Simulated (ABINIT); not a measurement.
# MgO (P6_3/mmc): G0W0 with ABINIT, start to end, part 2 of 3

How does a plane-wave GW calculation on MgO (P6_3/mmc) run from the first input to the gap?

ABINIT 10.8.3; PBEsol and many-body steps on it, plane waves. Known limits of the many-body steps: not at the basis limit; coarse k mesh.

So far. Step 2 (Ground state): The gap is direct, at Γ.

**3. Bands along the symmetry lines**

Level of this step: DFT, PBEsol, plane waves, norm-conserving pseudopotentials (ABINIT).

The cheap functional maps the bands first; the places of the edges decide which points the dearer methods must see.

The input, run.abi:

```
acell 3*1.0 Angstrom
rprim 
  3.486377862706 0.000000000024 0.000000000000
  -1.743188931373 3.019291796283 0.000000000000
  0.000000000000 0.000000000000 4.178041220000
ntypat 2
znucl 12 8
natom 4
typat 1 1 2 2
xred 
  0.666666666667 0.333333333333 0.750000000000
  0.333333333333 0.666666666667 0.250000000000
  0.666666666667 0.333333333333 0.250000000000
  0.333333333333 0.666666666667 0.750000000000
pp_dirpath "pseudos"
pseudos "Mg.upf, O.upf"
ecut 38
iscf -2
irdden 1
kptopt 0
nkpt 75
kpt 
  0.00000000 0.00000000 0.00000000
  0.06250000 0.00000000 0.00000000
  0.12500000 0.00000000 0.00000000
  0.18750000 0.00000000 0.00000000
  0.25000000 0.00000000 0.00000000
  0.31250000 0.00000000 0.00000000
  0.37500000 0.00000000 0.00000000
  0.43750000 0.00000000 0.00000000
  0.50000000 0.00000000 0.00000000
  0.47916667 0.04166667 0.00000000
  0.45833333 0.08333333 0.00000000
  0.43750000 0.12500000 0.00000000
  0.41666666 0.16666666 0.00000000
  0.39583333 0.20833333 0.00000000
  0.37500000 0.25000000 0.00000000
  0.35416666 0.29166666 0.00000000
  0.33333333 0.33333333 0.00000000
  0.29166666 0.29166666 0.00000000
  0.25000000 0.25000000 0.00000000
  0.20833333 0.20833333 0.00000000
  0.16666666 0.16666666 0.00000000
  0.12500000 0.12500000 0.00000000
  0.08333333 0.08333333 0.00000000
  0.04166667 0.04166667 0.00000000
  0.00000000 0.00000000 0.00000000
  0.00000000 0.00000000 0.06250000
  0.00000000 0.00000000 0.12500000
  0.00000000 0.00000000 0.18750000
  0.00000000 0.00000000 0.25000000
  0.00000000 0.00000000 0.31250000
  0.00000000 0.00000000 0.37500000
  0.00000000 0.00000000 0.43750000
  0.00000000 0.00000000 0.50000000
  0.06250000 0.00000000 0.50000000
  0.12500000 0.00000000 0.50000000
  0.18750000 0.00000000 0.50000000
  0.25000000 0.00000000 0.50000000
  0.31250000 0.00000000 0.50000000
  0.37500000 0.00000000 0.50000000
  0.43750000 0.00000000 0.50000000
  0.50000000 0.00000000 0.50000000
  0.47916667 0.04166667 0.50000000
  0.45833333 0.08333333 0.50000000
  0.43750000 0.12500000 0.50000000
  0.41666666 0.16666666 0.50000000
  0.39583333 0.20833333 0.50000000
  0.37500000 0.25000000 0.50000000
  0.35416666 0.29166666 0.50000000
  0.33333333 0.33333333 0.50000000
  0.29166666 0.29166666 0.50000000
  0.25000000 0.25000000 0.50000000
  0.20833333 0.20833333 0.50000000
  0.16666666 0.16666666 0.50000000
  0.12500000 0.12500000 0.50000000
  0.08333333 0.08333333 0.50000000
  0.04166667 0.04166667 0.50000000
  0.00000000 0.00000000 0.50000000
  0.50000000 0.00000000 0.50000000
  0.50000000 0.00000000 0.43750000
  0.50000000 0.00000000 0.37500000
  0.50000000 0.00000000 0.31250000
  0.50000000 0.00000000 0.25000000
  0.50000000 0.00000000 0.18750000
  0.50000000 0.00000000 0.12500000
  0.50000000 0.00000000 0.06250000
  0.50000000 -0.00000000 0.00000000
  0.33333333 0.33333333 0.50000000
  0.33333333 0.33333333 0.43750000
  0.33333333 0.33333333 0.37500000
  0.33333333 0.33333333 0.31250000
  0.33333333 0.33333333 0.25000000
  0.33333333 0.33333333 0.18750000
  0.33333333 0.33333333 0.12500000
  0.33333333 0.33333333 0.06250000
  0.33333333 0.33333333 0.00000000
istwfk *1
nband 27
nbdbuf 6
tolwfr 1e-07
nstep 50
prtwf 0
prtvol 0
indata_prefix "in"
outdata_prefix "out"
tmpdata_prefix "tmp"
```

Launch:

```bash
$ OMP_NUM_THREADS=1 mpirun -n 4 abinit run.abi > log
```

Numbers of over 12 decimals in the logs are rounded to 6 here.

The program printed:

```text
.Version 10.8.3 of ABINIT. v10.8.2 released Aug 2026.

 Symmetries : space group P6_3/m m c (#194); Bravais hP (primitive hexag.)
[... echo of the input left out ...]
== DATASET  1 ==================================================================
-   mpi_nproc: 4, omp_nthreads: 1 (-1 if OMP is not activated)

--- !DatasetInfo
iteration_state: {dtset: 1, }
dimensions: {natom: 4, nkpt: 75, mband: 27, nsppol: 1, nspinor: 1, nspden: 1, mpw: 3346, }
cutoff_energies: {ecut:  38.0, pawecutdg:  -1.0, }
electrons: {nelect:   3.20000000E+01, charge:   0.00000000E+00, occopt:   1.00000000E+00, tsmear:   1.00000000E-02, }

 Real(R)+Recip(G) space primitive vectors, cartesian coordinates (Bohr,Bohr^-1):
 R(1)=  6.5882993  0.0000000  0.0000000  G(1)=  0.1517842  0.0876327  0.0000000
 R(2)= -3.2941497  5.7056346  0.0000000  G(2)=  0.0000000  0.1752653  0.0000000
 R(3)=  0.0000000  0.0000000  7.8953536  G(3)=  0.0000000  0.0000000  0.1266568
 Unit cell volume ucvol=  2.9678973E+02 bohr^3
 Angles (23,13,12)=  9.00000000E+01  9.00000000E+01  1.20000000E+02 degrees

 getcut: wavevector=  0.0000  0.0000  0.0000  ngfft=  40  40  45
         ecut(hartree)=     38.000   => boxcut(ratio)=   2.00828

--- Pseudopotential description ------------------------------------------------
- Mg Generated using ONCVPSP code by D. R. Hamann
- 12.00000  10.00000  180301                  znucl, zion, pspdat
12 -116133 1 -1 1510                          pspcod,pspxc,lmax,lloc,mmax
     nproj     2     2     0
  pspatm : epsatm=    9.18226799
         --- l  ekb(1:nproj) -->
             0    2.230603   -0.826587
             1   -6.503151   -2.501445
 pspatm: atomic psp has been read  and splines computed

- O Generated using ONCVPSP code by D. R. Hamann
-  8.00000   6.00000  180301                  znucl, zion, pspdat
12 -116133 2 -1 936                           pspcod,pspxc,lmax,lloc,mmax
     nproj     2     2     1
  pspatm : epsatm=    6.22910120
         --- l  ekb(1:nproj) -->
             0    6.050032    0.820363
[...]
2   -1.335834
 pspatm: atomic psp has been read  and splines computed

--------------------------------------------------------------------------------

================================================================================
 prteigrs : about to open file out_EIG
 Non-SCF case, kpt    1 (  0.00000  0.00000  0.00000), residuals and eigenvalues=
  2.64E-08  2.71E-08  5.94E-08  5.55E-08  1.06E-08  4.11E-08  6.77E-08  6.76E-08
  2.38E-08  1.15E-08  1.73E-08  5.66E-08  4.42E-08  4.50E-08  7.08E-08  4.14E-08
  2.59E-08  6.04E-08  6.85E-08  3.99E-08  6.38E-09  1.33E-07  1.08E-06  8.61E-08
[...]
-2.5253E+00 -2.5249E+00 -1.3130E+00 -1.3123E+00 -1.3123E+00 -1.3113E+00
 -1.3113E+00 -1.3102E+00 -5.0020E-01 -4.4763E-01 -1.7069E-02  5.3519E-02
  5.3519E-02  8.7886E-02  8.7886E-02  1.1725E-01  2.4016E-01  4.6315E-01
[...]
Non-SCF case, kpt    3 (  0.12500  0.00000  0.00000), residuals and eigenvalues=
[...]
Non-SCF case, kpt   74 (  0.33333  0.33333  0.06250), residuals and eigenvalues=
[...]
Non-SCF case, kpt   75 (  0.33333  0.33333  0.00000), residuals and eigenvalues=
[...]
3.6657E-02  5.0354E-02  5.0354E-02  8.4663E-02  3.8076E-01  4.4461E-01
  5.1302E-01  5.1303E-01  6.1212E-01  6.3505E-01  6.3505E-01  6.9787E-01
[...]
--- !ResultsGS
iteration_state: {dtset: 1, }
comment   : Summary of ground state results
lattice_vectors:
- [  6.5882993,   0.0000000,   0.0000000, ]
- [ -3.2941497,   5.7056346,   0.0000000, ]
- [  0.0000000,   0.0000000,   7.8953536, ]
lattice_lengths: [   6.58830,    6.58830,    7.89535, ]
lattice_angles: [ 90.000,  90.000, 120.000, ] # degrees, (23, 13, 12)
lattice_volume:   2.9678973E+02
convergence: {deltae:  0.000E+00, res2:  0.000E+00, residm:  9.988E-08, diffor:  0.000E+00, }
etotal    :  -1.51813976E+02
entropy   :   0.00000000E+00
fermie    :   1.17245496E-01
cartesian_stress_tensor: null
pressure_GPa: null
xred      :
- [  6.6667E-01,   3.3333E-01,   7.5000E-01, Mg]
- [  3.3333E-01,   6.6667E-01,   2.5000E-01, Mg]
- [  6.6667E-01,   3.3333E-01,   2.5000E-01,  O]
- [  3.3333E-01,   6.6667E-01,   7.5000E-01,  O]
cartesian_forces: null
force_length_stats: {min: null, max: null, mean: null, }

 Integrated electronic density in atomic spheres:
 ------------------------------------------------
 Atom  Sphere_radius  Integrated_density
[...]
================================================================================

 ----iterations are completed or convergence reached----

 Mean square residual over all n,k,spin=   40.167E-09; max=  99.876E-09
 reduced coordinates (array xred) for    4 atoms
[...]
cartesian coordinates (angstrom) at end:
    1      1.743189     1.006431     3.133531
    2     -1.333e-11     2.012861     1.044510
    3      1.743189     1.006431     1.044510
    4     -1.333e-11     2.012861     3.133531
 length scales=  1.889726125908  1.889726125908  1.889726125908 bohr
              =  1.000000000000  1.000000000000  1.000000000000 angstroms
 prteigrs : about to open file out_EIG
 Eigenvalues (hartree) for nkpt=  75  k points:
 kpt#   1, nband= 27, wtk=  1.00000, kpt=  0.0000  0.0000  0.0000 (reduced coord)
[...]
kpt#   2, nband= 27, wtk=  1.00000, kpt=  0.0625  0.0000  0.0000 (reduced coord)
[...]
kpt#   3, nband= 27, wtk=  1.00000, kpt=  0.1250  0.0000  0.0000 (reduced coord)
[...]
kpt#  74, nband= 27, wtk=  1.00000, kpt=  0.3333  0.3333  0.0625 (reduced coord)
[...]
0.70239    0.84696    0.96384
 kpt#  75, nband= 27, wtk=  1.00000, kpt=  0.3333  0.3333  0.0000 (reduced coord)
[...]
-0.46376   -0.46376   -0.01723    0.03666    0.03666    0.05035    0.05035    0.08466
   0.38076    0.44461    0.51302    0.51303    0.61212    0.63505    0.63505    0.69787
   0.69787    0.84785    0.96277

== END DATASET(S) ==============================================================
================================================================================

 -outvars: echo values of variables after computation  --------
            nband          27
             nkpt          75
          spgroup         194
 [... the other variables as echoed above ...]

 Calculation completed.
```

Run time: 20 s. Hardware: 4 MPI ranks of Arm Neoverse V2, shared host; peak memory 0.35 GiB.

Numbers from this step:

```
gap                        : 3.345 eV
k of the valence top       : 0, 0, 0
k of the conduction bottom : 0, 0, 0
least direct gap           : 3.345 eV
```

The gap is 3.345 eV, as in the run before at this level.

Electronic bands along the path, in eV, zero at the top of the highest filled band:

```tsv
point	band 13	band 14	band 15	band 16	band 17	band 18	band 19	band 20
Γ	-1.73	-0.80	-0.80	0.00	3.34	9.41	12.10	12.45
halfway	-2.09	-1.62	-0.61	-0.48	5.31	10.07	10.95	11.06
M	-2.35	-1.97	-1.30	-0.52	6.87	9.03	9.74	12.06
halfway	-2.23	-1.99	-1.43	-0.72	7.02	9.28	9.58	11.80
K	-2.19	-1.82	-1.82	-0.89	7.17	8.91	10.77	10.77
halfway	-2.37	-1.54	-0.69	-0.62	5.74	10.06	10.51	11.20
Γ	-1.73	-0.80	-0.80	0.00	3.34	9.41	12.10	12.45
halfway	-1.61	-0.99	-0.95	-0.95	4.43	8.36	12.32	12.32
A	-1.28	-1.28	-1.28	-1.28	6.38	6.38	12.81	12.81
halfway	-1.42	-1.42	-0.93	-0.93	6.85	6.85	12.13	12.14
L	-1.54	-1.54	-0.82	-0.82	7.20	7.20	11.89	11.89
halfway	-2.07	-2.07	-0.52	-0.52	7.58	7.58	11.39	11.39
H	-2.50	-2.50	-0.37	-0.37	8.03	8.03	10.79	10.79
halfway	-1.64	-1.64	-0.76	-0.76	7.02	7.02	11.98	11.98
A	-1.28	-1.28	-1.28	-1.28	6.38	6.38	12.81	12.81
jump to L	-1.54	-1.54	-0.82	-0.82	7.20	7.20	11.89	11.89
halfway	-2.13	-1.73	-0.85	-0.62	6.99	7.82	10.76	12.62
M	-2.35	-1.97	-1.30	-0.52	6.87	9.03	9.74	12.06
jump to H	-2.50	-2.50	-0.37	-0.37	8.03	8.03	10.79	10.79
halfway	-3.16	-1.43	-0.85	-0.85	7.41	8.67	10.81	10.81
K	-2.19	-1.82	-1.82	-0.89	7.17	8.91	10.77	10.77
```

The electronic bands as a text plot (rows in eV, shown from -8.0 to 9.3 only):

```
    9.0 |     ++++++++       ++                            +  +++
    8.3 |                      +             +           ++ ++
    7.5 |                       +       +++++ ++++     ++   +++++
    6.8 |      ++++++++          +  ++++          +++  +++++
    6.1 |    ++        ++        +++                 ++
    5.4 |   +
    4.6 |  +             +     ++
    3.9 | +               +++ +
    3.2 |+                   +
    2.5 |
    1.8 |
    1.0 |
    0.3 |*                 **
   -0.4 | *********    ****  **           *********    *******
   -1.1 |***  ********** *****************         ****** **  ***
   -1.9 |*************************     *****    ***    ***** *  *
   -2.6 |  ** ****** *****       ****       ****    ***  ****  **
   -3.3 |************************    **      *** ***   **  ******
   -4.0 |                              ******   *      ****
   -4.7 |
   -5.5 |
   -6.2 |
   -6.9 |
   -7.6 |
         Γ      M   K        Γ    A      L   H       A|L  M|H   K
```

**4. Empty states on the mesh, 3×3×4 mesh, 1140 bands**

The sums over transitions need many empty states on a uniform mesh; this step solves for them.

The input, run.abi:

```
acell 3*1.0 Angstrom
rprim 
  3.486377862706 0.000000000024 0.000000000000
  -1.743188931373 3.019291796283 0.000000000000
  0.000000000000 0.000000000000 4.178041220000
ntypat 2
znucl 12 8
natom 4
typat 1 1 2 2
xred 
  0.666666666667 0.333333333333 0.750000000000
  0.333333333333 0.666666666667 0.250000000000
  0.666666666667 0.333333333333 0.250000000000
  0.333333333333 0.666666666667 0.750000000000
pp_dirpath "pseudos"
pseudos "Mg.upf, O.upf"
ecut 38
ngkpt 3 3 4
nshiftk 1
shiftk 0 0 0
kptopt 1
chksymbreak 0
irdden 1
istwfk *1
nband 1140
prtvol 0
optdriver 6
gwr_task "HDIAGO"
paral_kgb 0
occopt 1
indata_prefix "in"
outdata_prefix "out"
tmpdata_prefix "tmp"
```

The program printed:

```text
[banner, memory and clock lines left out]
.Version 10.8.3 of ABINIT. v10.8.2 released Aug 2026.

 Symmetries : space group P6_3/m m c (#194); Bravais hP (primitive hexag.)
[... echo of the input left out ...]
== DATASET  1 ==================================================================
-   mpi_nproc: 4, omp_nthreads: 1 (-1 if OMP is not activated)

--- !DatasetInfo
iteration_state: {dtset: 1, }
dimensions: {natom: 4, nkpt: 9, mband: 1140, nsppol: 1, nspinor: 1, nspden: 1, mpw: 3333, }
cutoff_energies: {ecut:  38.0, pawecutdg:  -1.0, }
electrons: {nelect:   3.20000000E+01, charge:   0.00000000E+00, occopt:   1.00000000E+00, tsmear:   1.00000000E-02, }

.Using double precision arithmetic; gwpc =  8

- Reading GS density from: in_DEN

--- Pseudopotential description ------------------------------------------------
- Mg Generated using ONCVPSP code by D. R. Hamann
- 12.00000  10.00000  180301                  znucl, zion, pspdat
12 -116133 1 -1 1510                          pspcod,pspxc,lmax,lloc,mmax
     nproj     2     2     0
  pspatm : epsatm=    9.18226799
         --- l  ekb(1:nproj) -->
             0    2.230603   -0.826587
             1   -6.503151   -2.501445
 pspatm: atomic psp has been read  and splines computed

- O Generated using ONCVPSP code by D. R. Hamann
-  8.00000   6.00000  180301                  znucl, zion, pspdat
12 -116133 2 -1 936                           pspcod,pspxc,lmax,lloc,mmax
     nproj     2     2     1
  pspatm : epsatm=    6.22910120
         --- l  ekb(1:nproj) -->
             0    6.050032    0.820363
             1   -4.739617   -1.153841
             2   -1.335834
 pspatm: atomic psp has been read  and splines computed

   9.86327628E+02                                ecore*ucvol(ha*bohr**3)

 Total charge density [el/Bohr^3]
)     Maximum=    3.3846E+00  at reduced coord.    0.7000    0.3750    0.7111
)     Minimum=    3.4693E-03  at reduced coord.    0.0000    0.0000    0.0000
   Integrated=    3.2000E+01

 === KS gaps after direct diagonalization ===
 Direct band gap semiconductor
 Fundamental gap:     3.345 (eV)
   VBM:     3.190 (eV) at k: [ 0.0000E+00,  0.0000E+00,  0.0000E+00]
   CBM:     6.535 (eV) at k: [ 0.0000E+00,  0.0000E+00,  0.0000E+00]
 Direct gap:         3.345 (eV) at k: [ 0.0000E+00,  0.0000E+00,  0.0000E+00]

== END DATASET(S) ==============================================================

 -outvars: echo values of variables after computation  --------
           etotal      0.0000000000E+00
            nband        1140
             nkpt           9
          spgroup         194
 [... the other variables as echoed above ...]

 Calculation completed.
```

It took 96 s on 4 MPI ranks; peak memory 2.8 GiB.

Numbers from this step:

| Quantity | Value |
| --- | --- |
| gap | 3.345 eV |
| k of the valence top | 0, 0, 0 |
| k of the conduction bottom | 0, 0, 0 |
| least direct gap | 3.345 eV |
| k points computed | 9 |
| lowest point of the top converged band, above the valence top | 488.1025 eV |

On this mesh the gap is 3.345 eV.

**5. Screening, 3×3×4 mesh, 785 bands, screening to 466.9 eV**

The RPA dielectric matrix is built and inverted for each q.

This step: RPA screening on PBEsol, plane waves, norm-conserving pseudopotentials.

Changes to run.abi since step 4:

```diff
@@ -22,10 +22,11 @@
 chksymbreak 0
-irdden 1
 istwfk *1
-nband 1140
-prtvol 0
-optdriver 6
-gwr_task "HDIAGO"
-paral_kgb 0
 occopt 1
+irdwfk 1
+optdriver 3
+nband 785
+ecuteps 17.16
+inclvkb 2
+awtr 1
+symchi 1
 indata_prefix "in"
```

The program printed:

```text
.Version 10.8.3 of ABINIT. v10.8.2 released Aug 2026.

 Symmetries : space group P6_3/m m c (#194); Bravais hP (primitive hexag.)
[... echo of the input left out ...]
== DATASET  1 ==================================================================
-   mpi_nproc: 4, omp_nthreads: 1 (-1 if OMP is not activated)

--- !DatasetInfo
iteration_state: {dtset: 1, }
dimensions: {natom: 4, nkpt: 9, mband: 785, nsppol: 1, nspinor: 1, nspden: 1, mpw: 3333, }
cutoff_energies: {ecut:  38.0, pawecutdg:  -1.0, }
electrons: {nelect:   3.20000000E+01, charge:   0.00000000E+00, occopt:   1.00000000E+00, tsmear:   1.00000000E-02, }

 SCREENING: Calculation of the susceptibility and dielectric matrices

 Based on a program developped by R.W. Godby, V. Olevano, G. Onida, and L. Reining.
 Incorporated in ABINIT by V. Olevano, G.-M. Rignanese, and M. Torrent.
.Using double precision arithmetic ; gwpc =  8

[... cell and pseudopotentials left out ...]
--------------------------------------------------------------------------------

 ==== K-mesh for the wavefunctions ====
 Number of points in the irreducible wedge :     9
[... list of points left out ...]
 Together with 24 symmetry operations and time-reversal symmetry
 yields    36 points in the full Brillouin Zone.

 ==== Q-mesh for the screening function ====
 Number of points in the irreducible wedge :     9
[... list of points left out ...]
 Together with 24 symmetry operations and time-reversal symmetry
 yields    36 points in the full Brillouin Zone.

 setmesh: FFT mesh size selected  =    27x   27x   40
          total number of points  =        29160

 vcoul_init : cutoff-mode = AUXILIARY_FUNCTION
 q-points for optical limit:   1
     1)      0.000010    0.000020    0.000030

- screening: taking advantage of time-reversal symmetry
- Maximum band index for partially occupied states nbvw = 16
- Remaining bands to be divided among processors   nbcw = 769
- Number of bands treated by each node ~192

 Number of electrons calculated from density =   32.0000; Expected =   32.0000
 average of density, n =  0.107820
 r_s =    1.3034
 omega_plasma =   31.6742 [eV]

 calculating chi0 at frequencies [eV] :
  1    0.000000E+00    0.000000E+00
  2    0.000000E+00    3.167424E+01

--------------------------------------------------------------------------------
  q-point number  1        q = ( 0.000000, 0.000000, 0.000000) [r.l.u.]
--------------------------------------------------------------------------------
[... chi0 elements left out ...]
 For q-point:  0.000010 0.000020 0.000030
  dielectric constant =   2.9825
  dielectric constant without local fields =   3.2338

  Average fulfillment of the sum rule on Im[epsilon] for q-point    1 :    102.66  [%]
[... wings left out ...]
  q-point number  2        q = ( 0.333333, 0.000000, 0.000000) [r.l.u.]
--------------------------------------------------------------------------------
[... chi0 elements left out ...]
  Average fulfillment of the sum rule on Im[epsilon] for q-point    2 :    105.38  [%]

 [... 7 further q-points ...]
```

Wall time 19 min (4 MPI ranks); peak memory 4.3 GiB; 74 min of CPU time.

Numbers from this step:

| Property | Result |
| --- | --- |
| ε∞ with local fields, on this mesh, along the program's q direction | 2.982 |
| the same without local fields | 3.234 |
| plasma frequency | 31.67 eV |
| plane waves in the screening matrix | 999 |

Local fields lower ε∞ by 8 %. On a Γ-centred mesh this coarse the value itself is usually too large, while a short band sum pulls it down.

[end of part 2 of 3]

[Paths, hosts, dates, memory and timing lines, banners, echoed tables and standing remarks are left out of the program output.]

[Logs are printed without paths, hosts, clocks, repeated set-up lines and the standing remarks that a program may print on its own settings, such as how far it seeks lower states.]

[Runs of the session that timed out or met a known fault of the program may be left out.]

[Hosts, paths, dates, database ids (printed as entryN), source tags and the programs' standing remarks are cut or masked in the printed files.]

[G0W0 gaps are taken among the corrected bands and points alone; a level outside them can change the order at an edge.]

[Where the unnamed code stands beside ABINIT at settings called matched, ABINIT's density can come from a denser mesh and the files from another edition; pairs whose starting gaps differed by over 0.03 eV were left out, so agreement reads better than it is.]
